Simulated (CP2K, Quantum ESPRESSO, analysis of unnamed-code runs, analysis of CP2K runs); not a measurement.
# LiF (Fm-3m):Ag_Li, a ladder of methods on one cell (CP2K), part 2 of 2

Question: at which Fermi levels does Ag_Li in LiF (Fm-3m) change its charge, and how much of the answer depends on the basis and the functional? The model is a cell of 64 host atoms with 1 Li taken out and 1 Ag put in.

CP2K 2026.2; CP2K Gaussian and plane waves DFT, PBEsol, SR-DZVP basis, GTH potentials; charged supercells in a uniform background, point-charge correction with alignment at far sites; energies and band edges count from a defect-free reference that was run again at each level.

So far. Step 2 (Band edges): The gap at this level is 8.50 eV.

## 3. Relaxing each charge state (continued)

Level of this step: CP2K Gaussian and plane waves DFT, PBEsol, SR-DZVP basis, GTH potentials; relaxation of all atoms of a defect supercell at fixed charge in a uniform background (CP2K).

Step by step:

| step | energy less that of the first step (eV) |
| --- | --- |
| 0 | 0.0000 |
| 1 | -1.0125 |
| 2 | -1.1697 |
| 3 | -1.1430 |
| 4 | -1.2734 |
| 5 | -1.2847 |
| 6 | -1.3126 |
| 7 | -1.3164 |
| 8 | -1.3199 |
| 9 | -1.3215 |
| 10 | -1.3228 |
| 11 | -1.3237 |
| 12 | -1.3250 |
| 13 | -1.3260 |
| 14 | -1.3272 |
| 15 | -1.3280 |
| 16 | -1.3282 |
| 17 | -1.3284 |
| 18 | -1.3288 |
| 19 | -1.3300 |

The atoms that moved most (Å, the mean shift of all atoms taken out):

| atom | dx | dy | dz | length |
| --- | --- | --- | --- | --- |
| F62 | -0.013 | 0.395 | -0.022 | 0.396 |
| F61 | -0.025 | 0.023 | 0.356 | 0.357 |
| F63 | 0.347 | -0.009 | -0.010 | 0.348 |
| F46 | -0.027 | -0.346 | -0.018 | 0.347 |
| F31 | -0.308 | -0.007 | -0.018 | 0.309 |
| F53 | 0.056 | 0.025 | -0.277 | 0.284 |
| Li58 | 0.043 | 0.073 | 0.084 | 0.120 |
| F45 | 0.013 | -0.042 | 0.108 | 0.117 |

Neighbours of Ag57 at the end:

| atom | distance (Å) |
| --- | --- |
| F61 | 2.345 |
| F53 | 2.367 |
| F46 | 2.372 |
| F63 | 2.374 |
| F62 | 2.379 |
| F31 | 2.379 |
| Li59 | 2.874 |
| Li42 | 2.875 |
| Li27 | 2.877 |
| Li58 | 2.879 |
| Li44 | 2.899 |
| Li60 | 2.904 |
| Li12 | 2.905 |
| Li28 | 2.906 |
| Li50 | 2.930 |
| Li34 | 2.931 |

Energies on the run's own zero. States near gap, by row:

| spin | k | band | energy (eV) | filled by count |
| --- | --- | --- | --- | --- |
| up | 0 | 161 | 1.672 | 1 |
| up | 0 | 162 | 1.673 | 1 |
| up | 0 | 163 | 2.669 | 1 |
| up | 0 | 164 | 2.702 | 1 |
| up | 0 | 165 | 6.27 | 1 |
| up | 0 | 166 | 8.736 | 0 |
| up | 0 | 167 | 9.32 | 0 |
| up | 0 | 168 | 9.351 | 0 |
| up | 0 | 169 | 9.41 | 0 |
| down | 0 | 160 | 1.807 | 1 |
| down | 0 | 161 | 1.819 | 1 |
| down | 0 | 162 | 1.819 | 1 |
| down | 0 | 163 | 2.779 | 1 |
| down | 0 | 164 | 2.819 | 1 |
| down | 0 | 165 | 6.654 | 0 |
| down | 0 | 166 | 8.804 | 0 |
| down | 0 | 167 | 9.62 | 0 |
| down | 0 | 168 | 9.647 | 0 |

Spin density in the ac plane at fractional y = 0.498, through the centre, with atoms of Li and F and Ag within 0.45 Å of it.

Ten even steps from '0' (-0.02 e/Å³) to '9' (0.15 e/Å³), each cell a mean:
```
00000011011111101100000
00000000111111100000000
00000001111111110000000
00000001111211111000000
00000111101641111110000
11000111102961111110001
11001111111111111111001
00111111121112211111100
11111111233223221111111
01110111232112321111111
11111631220001211531111
10112941220001211952111
01111211221002211311111
11110011222223211101111
00111111122222211111110
10011111111111111111101
11000111111641111110001
00000111102851111110000
00000001101210111000000
00000001111111110000000
00000000111111110000000
00000010011111101100000
10000011011110101100000
```
Columns run along a (8.2 Å), rows up along c (8.2 Å). Atoms in or near the plane, at fractional coordinates: Li at (0.00, 0.00), Li at (0.25, 0.25), F at (0.00, 0.24), F at (0.24, 0.00), Li at (0.00, 0.50), Li at (0.25, 0.75), F at (0.00, 0.76), F at (0.21, 0.50), Li at (0.50, 0.00), Li at (0.75, 0.25), F at (0.50, 0.22), F at (0.76, 0.00), Ag at (0.50, 0.51), Li at (0.75, 0.75) and more.

Valence density in the ac plane at fractional y = 0.498, through the centre, with atoms of Li and F and Ag within 0.45 Å of it. It is the smooth field of the valence electrons, not physical close to the nuclei.

Values in units of 1e0 e/Å³, 12 rows by 16 columns, each cell a mean:
```
1.9 0.2 0.5 3.5 4.1 0.7 0.1 0.8 1.6 0.2 0.3 2.4 4.8 1.2 0.2 0.8
0.7 0.3 0.1 0.2 0.2 0.1 0.3 1.9 2.9 0.6 0.1 0.2 0.3 0.1 0.2 0.5
7.7 1.5 0.2 2.3 5.5 0.2 0.6 5.6 8.5 1.4 0.2 2.3 5.7 0.2 0.6 5.2
3.7 0.8 0.1 0.9 1.9 0.1 0.2 0.8 1.1 0.3 0.1 0.8 1.9 0.1 0.3 2.4
0.2 0.1 0.3 0.6 0.3 0.1 0.3 0.9 1.2 0.5 0.1 0.2 0.4 0.3 0.1 0.2
5.8 0.4 2.6 7.7 3.0 0.4 1.0 3.9 3.6 2.3 0.4 1.1 6.1 4.5 0.6 2.0
2.0 0.3 1.7 5.0 2.0 0.3 0.7 2.9 3.4 1.4 0.3 1.0 5.2 3.9 0.5 0.8
0.4 0.2 0.1 0.2 0.2 0.1 0.2 0.4 0.5 0.2 0.1 0.1 0.3 0.2 0.1 0.3
6.2 1.3 0.1 2.3 5.3 0.2 0.3 2.3 3.5 0.7 0.1 1.9 5.6 0.3 0.5 4.1
5.4 1.1 0.1 1.0 2.0 0.2 0.6 5.4 8.1 1.3 0.2 0.9 2.3 0.2 0.5 3.6
0.3 0.1 0.2 0.5 0.5 0.2 0.2 0.6 0.8 0.3 0.1 0.4 0.6 0.2 0.1 0.3
6.0 0.3 0.7 5.6 6.4 1.0 0.1 2.6 6.0 0.3 0.4 3.9 7.5 1.9 0.2 2.0
```
Columns run along a (8.2 Å), rows up along c (8.2 Å). Atoms in or near the plane, at fractional coordinates: Li at (0.00, 0.00), Li at (0.25, 0.25), F at (0.00, 0.24), F at (0.24, 0.00), Li at (0.00, 0.50), Li at (0.25, 0.75), F at (0.00, 0.76), F at (0.21, 0.50), Li at (0.50, 0.00), Li at (0.75, 0.25), F at (0.50, 0.22), F at (0.76, 0.00), Ag at (0.50, 0.51), Li at (0.75, 0.75) and more.

The states that were run, at the zone centre alone, on 1 thread of Arm Neoverse V1, shared host:

| charge | moment (μB) | outcome | structures computed | largest displacement of a host atom from its site (Å) | lowest empty less highest filled level (eV) |
| --- | --- | --- | --- | --- | --- |
| 0 | 0 | converged | 15 | 0.27 | 4.16 |
| +1 | 1 | not converged | - | - | - |
| −1 | 1 | converged | 20 | 0.34 | 0.38 |

Against the host's sites the lattice moves most at charge −1 (0.34 Å); the smallest move among the states is 0.27 Å.

## 4. Corrections and levels

A charged cell interacts with its images and the background. The point-charge term, screened by the static dielectric constant, takes that out, and the potential far from the defect is aligned with the host's. Chemical potentials: Ag (fcc), F (F2 molecule) and Li (bcc), run alike.

By state, in eV; the first energy still holds the atoms taken out or put in:

| charge | moment (μB) | energy over the host, electrons at the valence top | point-charge term | potential shift at far sites | its spread | correction |
| --- | --- | --- | --- | --- | --- | --- |
| −1 | 1 | -791.366 | 0.266 | 0.242 | 0.038 | 0.024 |
| 0 | 0 | -798.515 | 0.000 | - | - | 0.000 |

Potentials at atomic sites for charge −1, some of the atoms; distances and the model charge refer to the site on which the defect was built:

| atom | distance from that site (Å) | potential less the host's (eV) | point-charge model (eV) |
| --- | --- | --- | --- |
| F53 | 2.313 | 0.075 | 0.165 |
| Li19 | 2.882 | 0.237 | 0.046 |
| Li44 | 2.904 | 0.233 | 0.042 |
| F8 | 3.517 | 0.128 | -0.036 |
| F56 | 3.548 | 0.119 | -0.039 |
| F23 | 4.578 | 0.218 | -0.068 |
| F54 | 4.590 | 0.206 | -0.069 |
| Li3 | 4.972 | 0.120 | -0.098 |
| Li11 | 4.984 | 0.104 | -0.099 |
| Li33 | 5.755 | 0.071 | -0.109 |
| F39 | 6.114 | 0.147 | -0.130 |

Over the charge states the far sites scatter by a standard deviation of up to 0.04 eV about the model once its mean shift is taken off, which is the uncertainty of the alignment.

Limit set by the element alone; other compounds of these elements are not counted. Chemical potentials from the elements' reference states: F 0.00 eV, Li -5.92 eV, Ag 0.00 eV. Formation energies (F-rich), with the Fermi level at the valence top and at the conduction bottom (gap 8.50 eV):

| charge | at valence top (eV) | at conduction bottom (eV) | correction included (eV) |
| --- | --- | --- | --- |
| 0 | -0.38 | -0.38 | 0.00 |
| −1 | 6.79 | -1.71 | 0.02 |

```tsv
Fermi level (eV)	lowest formation energy (eV)
0.00	-0.38
0.77	-0.38
1.54	-0.38
2.32	-0.38
3.09	-0.38
3.86	-0.38
4.64	-0.38
5.41	-0.38
6.18	-0.38
6.96	-0.38
7.73	-0.94
8.50	-1.71
```

Limit set by the element alone; other compounds of these elements are not counted. Chemical potentials from the elements' reference states: Li 0.00 eV, F -5.92 eV, Ag 0.00 eV. Formation energies (Li-rich), with the Fermi level at the valence top and at the conduction bottom (gap 8.50 eV):

| charge | at valence top (eV) | at conduction bottom (eV) | correction included (eV) |
| --- | --- | --- | --- |
| 0 | 5.54 | 5.54 | 0.00 |
| −1 | 12.71 | 4.21 | 0.02 |

| Fermi level (eV) | lowest formation energy (eV) |
| --- | --- |
| 0.00 | 5.54 |
| 0.77 | 5.54 |
| 1.54 | 5.54 |
| 2.32 | 5.54 |
| 3.09 | 5.54 |
| 3.86 | 5.54 |
| 4.64 | 5.54 |
| 5.41 | 5.54 |
| 6.18 | 5.54 |
| 6.96 | 5.54 |
| 7.73 | 4.98 |
| 8.50 | 4.21 |

So at this level: (0/−1) at 7.17 eV (7.15 without the correction), in a gap of 8.50 eV. At the zone centre alone a defect band is sampled at one point, which in cells of this size can move these levels by tenths of an eV or more.

## 5. CP2K, HSE06, UZH-DZVP, ADMM, Γ

PBEsol makes the gap too small and spreads bound carriers. HSE06 mixes in exact exchange, which the auxiliary density matrix method (ADMM) makes affordable here, with the basis and potentials made for hybrids (UZH-DZVP); a short PBE run supplies the starting orbitals and screens the integrals. The structures are kept, so only the electrons respond.

The input, defect.inp:

```
&GLOBAL
  PROJECT defect
  RUN_TYPE ENERGY
  PRINT_LEVEL LOW
&END GLOBAL
&FORCE_EVAL
  METHOD QS
  &DFT
    BASIS_SET_FILE_NAME BASIS_MOLOPT_UZH
    BASIS_SET_FILE_NAME BASIS_ADMM_UZH
    POTENTIAL_FILE_NAME POTENTIAL_UZH
    UKS T
    MULTIPLICITY 2
    CHARGE -1
    &AUXILIARY_DENSITY_MATRIX_METHOD
      ADMM_TYPE ADMM2
      EXCH_CORRECTION_FUNC PBEX
    &END AUXILIARY_DENSITY_MATRIX_METHOD
    WFN_RESTART_FILE_NAME start-RESTART.wfn
    &MGRID
      CUTOFF 500
      REL_CUTOFF 45
      NGRIDS 5
    &END MGRID
    &QS
      METHOD GPW
      MIN_PAIR_LIST_RADIUS -1
      EPS_DEFAULT 1.0E-10
    &END QS
    &SCF
      SCF_GUESS RESTART
      EPS_SCF 1.0E-6
      MAX_SCF 16
      &OT ON
        MINIMIZER DIIS
        PRECONDITIONER FULL_SINGLE_INVERSE
        ENERGY_GAP 0.001
      &END OT
      &OUTER_SCF ON
        EPS_SCF 1.0E-6
        MAX_SCF 12
      &END OUTER_SCF
    &END SCF
    &XC
      &XC_FUNCTIONAL
        &HYB_GGA_XC_HSE06
        &END HYB_GGA_XC_HSE06
      &END XC_FUNCTIONAL
      &HF
        FRACTION 0.25
        &SCREENING
          EPS_SCHWARZ 1.0E-6
          SCREEN_ON_INITIAL_P T
        &END SCREENING
        &MEMORY
          MAX_MEMORY 1265
        &END MEMORY
        &INTERACTION_POTENTIAL
          POTENTIAL_TYPE SHORTRANGE
          OMEGA 0.11
        &END INTERACTION_POTENTIAL
      &END HF
    &END XC
    &PRINT
      &MULLIKEN ON
        &EACH
          QS_SCF 0
          GEO_OPT 0
          CELL_OPT 0
          MD 0
        &END EACH
        ADD_LAST NUMERIC
      &END MULLIKEN
      &MO_CUBES ON
        NHOMO 8
        NLUMO 5
        WRITE_CUBE F
        &EACH
          QS_SCF 0
          GEO_OPT 0
          CELL_OPT 0
          MD 0
        &END EACH
        ADD_LAST NUMERIC
      &END MO_CUBES
      &E_DENSITY_CUBE ON
        STRIDE 2 2 2
        &EACH
          QS_SCF 0
          GEO_OPT 0
          CELL_OPT 0
          MD 0
        &END EACH
        ADD_LAST NUMERIC
      &END E_DENSITY_CUBE
      &V_HARTREE_CUBE ON
        STRIDE 2 2 2
        &EACH
          QS_SCF 0
          GEO_OPT 0
          CELL_OPT 0
          MD 0
        &END EACH
        ADD_LAST NUMERIC
      &END V_HARTREE_CUBE
    &END PRINT
  &END DFT
  &SUBSYS
    &CELL
      A 8.1668544000 0.0000000000 0.0000000000
      B 0.0000000000 8.1668544000 0.0000000000
      C 0.0000000000 0.0000000000 8.1668544000
      PERIODIC XYZ
    &END CELL
    &COORD
      Li  0.0003940000 -0.0000040000 0.0027620000
      Li  0.0006790000 2.0551260000 2.0529910000
[... 28 atom lines left out ...]
      F   1.7092060000 4.0837220000 4.0803710000
[... 14 atom lines left out ...]
      F   4.0832840000 1.7077110000 4.0806030000
[... 6 atom lines left out ...]
      F   4.0824610000 4.0832330000 1.7586850000
[... 3 atom lines left out ...]
      Ag  4.0873040000 4.0795280000 4.1256670000
[... 4 atom lines left out ...]
      F   4.0831340000 6.4576060000 4.0804080000
      F   6.4586110000 4.0836250000 4.0194710000
      F   6.1272860000 6.1261250000 6.1264830000
    &END COORD
    &KIND Li
      BASIS_SET DZVP-MOLOPT-PBE0-GTH-q3
      POTENTIAL GTH-PBE0-q3
      BASIS_SET AUX_FIT admm-dz-q3
    &END KIND
    &KIND F
      BASIS_SET DZVP-MOLOPT-PBE0-GTH-q7
      POTENTIAL GTH-PBE0-q7
      BASIS_SET AUX_FIT admm-dz-q7
    &END KIND
    &KIND Ag
      BASIS_SET DZVP-MOLOPT-PBE0-GTH-q11
      POTENTIAL GTH-PBE0-q11
      BASIS_SET AUX_FIT admm-dz-q11
    &END KIND
    &PRINT
      &ATOMIC_COORDINATES ON
      &END ATOMIC_COORDINATES
      &CELL ON
      &END CELL
    &END PRINT
  &END SUBSYS
  &PRINT
    &FORCES ON
    &END FORCES
  &END PRINT
&END FORCE_EVAL
```

The input, start.inp:

```
&GLOBAL
  PROJECT start
  RUN_TYPE ENERGY
  PRINT_LEVEL LOW
&END GLOBAL
&FORCE_EVAL
  METHOD QS
  &DFT
    BASIS_SET_FILE_NAME BASIS_MOLOPT_UZH
    BASIS_SET_FILE_NAME BASIS_ADMM_UZH
    POTENTIAL_FILE_NAME POTENTIAL_UZH
    UKS T
    MULTIPLICITY 2
    CHARGE -1
    &MGRID
      CUTOFF 500
      REL_CUTOFF 45
      NGRIDS 5
    &END MGRID
    &QS
      METHOD GPW
      EPS_DEFAULT 1.0E-10
    &END QS
    &SCF
      SCF_GUESS ATOMIC
      EPS_SCF 1.0E-4
      MAX_SCF 16
      &OT ON
        MINIMIZER DIIS
        PRECONDITIONER FULL_ALL
        ENERGY_GAP 0.001
      &END OT
      &OUTER_SCF ON
        EPS_SCF 1.0E-4
        MAX_SCF 12
      &END OUTER_SCF
    &END SCF
    &XC
      &XC_FUNCTIONAL PBE
      &END XC_FUNCTIONAL
    &END XC
    &PRINT
      &MULLIKEN ON
        &EACH
          QS_SCF 0
          GEO_OPT 0
          CELL_OPT 0
          MD 0
        &END EACH
        ADD_LAST NUMERIC
      &END MULLIKEN
      &MO_CUBES ON
        NHOMO 8
        NLUMO 5
        WRITE_CUBE F
        &EACH
          QS_SCF 0
          GEO_OPT 0
          CELL_OPT 0
          MD 0
        &END EACH
        ADD_LAST NUMERIC
      &END MO_CUBES
    &END PRINT
  &END DFT
  &SUBSYS
    &CELL
      A 8.1668544000 0.0000000000 0.0000000000
      B 0.0000000000 8.1668544000 0.0000000000
      C 0.0000000000 0.0000000000 8.1668544000
      PERIODIC XYZ
    &END CELL
    &COORD
      Li  0.0003940000 -0.0000040000 0.0027620000
      Li  0.0006790000 2.0551260000 2.0529910000
[... 28 atom lines left out ...]
      F   1.7092060000 4.0837220000 4.0803710000
[... 14 atom lines left out ...]
      F   4.0832840000 1.7077110000 4.0806030000
[... 6 atom lines left out ...]
      F   4.0824610000 4.0832330000 1.7586850000
[... 3 atom lines left out ...]
      Ag  4.0873040000 4.0795280000 4.1256670000
[... 4 atom lines left out ...]
      F   4.0831340000 6.4576060000 4.0804080000
      F   6.4586110000 4.0836250000 4.0194710000
      F   6.1272860000 6.1261250000 6.1264830000
    &END COORD
    &KIND Li
      BASIS_SET DZVP-MOLOPT-PBE0-GTH-q3
      POTENTIAL GTH-PBE0-q3
    &END KIND
    &KIND F
      BASIS_SET DZVP-MOLOPT-PBE0-GTH-q7
      POTENTIAL GTH-PBE0-q7
    &END KIND
    &KIND Ag
      BASIS_SET DZVP-MOLOPT-PBE0-GTH-q11
      POTENTIAL GTH-PBE0-q11
    &END KIND
    &PRINT
      &ATOMIC_COORDINATES ON
      &END ATOMIC_COORDINATES
      &CELL ON
      &END CELL
    &END PRINT
  &END SUBSYS
  &PRINT
    &FORCES ON
    &END FORCES
  &END PRINT
&END FORCE_EVAL
```

The run is started by

```console
$ OMP_NUM_THREADS=1 cp2k.psmp -i start.inp -o start.out
$ OMP_NUM_THREADS=1 cp2k.psmp -i defect.inp -o defect.out
```

Numbers of over 12 decimals in the logs are rounded to 6 here.

Log:

```text
CP2K| version string:                                       CP2K version 2026.2
 CP2K| Input file name                                                defect.inp

[...]
GLOBAL| Basis set file name                                    BASIS_MOLOPT_UZH
 GLOBAL| Potential file name                                       POTENTIAL_UZH
[...]
GLOBAL| Project name                                                     defect
 GLOBAL| Run type                                                         ENERGY
[...]
GLOBAL| Total number of message passing processes                             1
 GLOBAL| Number of threads for this process                                    1
[...]
CELL| Volume [angstrom^3]:                                           544.708859
 CELL| Vector a [angstrom]:       8.167     0.000     0.000   |a| =     8.166854
 CELL| Vector b [angstrom]:       0.000     8.167     0.000   |b| =     8.166854
 CELL| Vector c [angstrom]:       0.000     0.000     8.167   |c| =     8.166854
 CELL| Angle (b,c), alpha [degree]:                                    90.000000
 CELL| Angle (a,c), beta  [degree]:                                    90.000000
 CELL| Angle (a,b), gamma [degree]:                                    90.000000
 CELL| Numerically orthorhombic:                                             YES
 CELL| Periodicity                                                           XYZ

[...]
TOTAL NUMBERS AND MAXIMUM NUMBERS

  Total number of            - Atomic kinds:                                   3
                             - Atoms:                                         64
                             - Shell sets:                                    64
[...]
Mulliken Population Analysis

 #  Atom  Element  Kind  Atomic population (alpha,beta) Net charge  Spin moment
       1     Li       1         1.155133     1.127032     0.717835     0.028100
       2     Li       1         1.092014     1.104404     0.803581    -0.012390
       3     Li       1         1.095452     1.107351     0.797197    -0.011899
[...]
63     F        2         3.825927     3.852902    -0.678829    -0.026975
      64     F        2         3.878936     3.884033    -0.762969    -0.005097
 # Total charge and spin      165.000000   164.000000    -1.000000     1.000000

 !-----------------------------------------------------------------------------!

  Eigenvalues of the occupied subspace spin            1
 ---------------------------------------------
      -1.66865516     -1.66811193     -1.66809779     -1.66798882
      -1.66775632     -1.66773154     -1.66769105     -1.66765446
      -1.66746582     -1.66737250     -1.66730311     -1.66719842
[...]
0.22819248
 Fermi Energy [eV] :    6.209433

  Eigenvalues of the occupied subspace spin            2
 ---------------------------------------------
[...]
Fermi Energy [eV] :    1.800047

  Using OT eigensolver for additional unoccupied orbitals spin            1
  Lowest Eigenvalues of the unoccupied subspace spin            1
 -----------------------------------------------------
 OT| Eigensolver reached convergence in 83 iterations
       0.34582518      0.36686711      0.36819191      0.37057241
       0.40054239

  Using OT eigensolver for additional unoccupied orbitals spin            2
  Lowest Eigenvalues of the unoccupied subspace spin            2
 -----------------------------------------------------
 OT| Eigensolver reached convergence in 79 iterations
       0.27439057      0.35091854      0.38195359      0.38310195
       0.38500418

 HOMO - LUMO gap [eV] :    3.200949
 HOMO - LUMO gap [eV] :    5.666501

 ENERGY| Total FORCE_EVAL ( QS ) energy [hartree]          -1048.094245
[key lines of the parts left out:]
Total energy:                                             -1048.094245
```

By state, in eV; the first energy still holds the atoms taken out or put in:

| charge | moment (μB) | energy over the host, electrons at the valence top | point-charge term | potential shift at far sites | its spread | correction |
| --- | --- | --- | --- | --- | --- | --- |
| −1 | 1 | -804.164 | 0.266 | 0.222 | 0.039 | 0.044 |
| 0 | 0 | -813.145 | 0.000 | - | - | 0.000 |

Against the first level the gap goes from 8.50 to 10.68 eV, and the level that moves most, (0/−1), from 7.17 to 9.02 eV; counted from the conduction bottom it moves by 0.32 eV, so it follows the conduction band more closely, by this count alone (no common zero is set between the two levels of method).

## 6. Side by side

Gap and levels in eV, each above its own valence top:

| level of method | gap | (0/−1) | runs |
| --- | --- | --- | --- |
| CP2K, PBEsol, SR-DZVP, Γ | 8.50 | 7.17 | relaxations |
| CP2K, HSE06, UZH-DZVP, ADMM, Γ | 10.68 | 9.02 | single points |

## 7. Summary of results

* gap of the host (CP2K, PBEsol): 8.50 eV
* gap with HSE06: 10.68 eV
* level (0/minus 1), CP2K, PBEsol, SR-DZVP, Γ: 7.17 eV above the valence top
* level (0/minus 1), CP2K, HSE06, UZH-DZVP, ADMM, Γ: 9.02 eV above the valence top

In words: At the level trusted most (CP2K, HSE06, UZH-DZVP, ADMM, Γ) the charge changes at 9.02 eV (0/−1) above the valence top, in a gap of 10.68 eV. Charge +1 was not obtained at that level, so the range of the outermost state is not bounded on that side. HSE06, with its own basis and potentials, opens the gap by 2.18 eV, and the levels move by 1.85 eV against the valence top; a relaxation under the hybrid, not done here, would move them further. CP2K warns that the screened exchange reaches further than half the cell and that total energies may suffer; neither this nor the small auxiliary basis was tested against a larger cell or plane waves, so the hybrid's gap and levels are rough. Not obtained: charge +1 with moment 1 μB (not converged). Only the charges −1 and 0 were placed; others may be stable too. Compounds of Ag with the host's elements are not counted; they lower the chemical potential of the dopant and raise these formation energies. With its standard share of exact exchange, a screened hybrid still makes the gap of so wide-gap an insulator too small, which bears on the distance of the levels from both edges. What this leaves open: sampling at the zone centre alone can move energies of charged and open-shell states by tenths of an eV or more in cells of this size; the images are only 8.2 Å apart; where a gas molecule sets a chemical potential or the host's formation energy, its binding is uncorrected; spin–orbit coupling, which can matter with heavy atoms, is left out.

[Logs are printed without paths, hosts, clocks, repeated set-up lines and the standing remarks that a program may print on its own settings, such as how far it seeks lower states.]

[Hosts, paths, dates, database ids (printed as entryN), source tags and the programs' standing remarks are cut or masked in the printed files.]

[For some hosts the program warned that the k-mesh of the response run may be too coarse for force constants and the static dielectric constant; such warnings are not shown here.]

[Charge tables in the logs are Mulliken or Hirshfeld populations, whose sizes and signs can differ; where basis functions stand at a vacancy, SIESTA counts their charge against the missing atom's valence.]

[In relaxation paths of CP2K, step 0 can be the structure after the first move, since the trajectory file begins there, and the last row can be the final structure solved once more.]

[This study's Quantum ESPRESSO runs used version 7.5.]
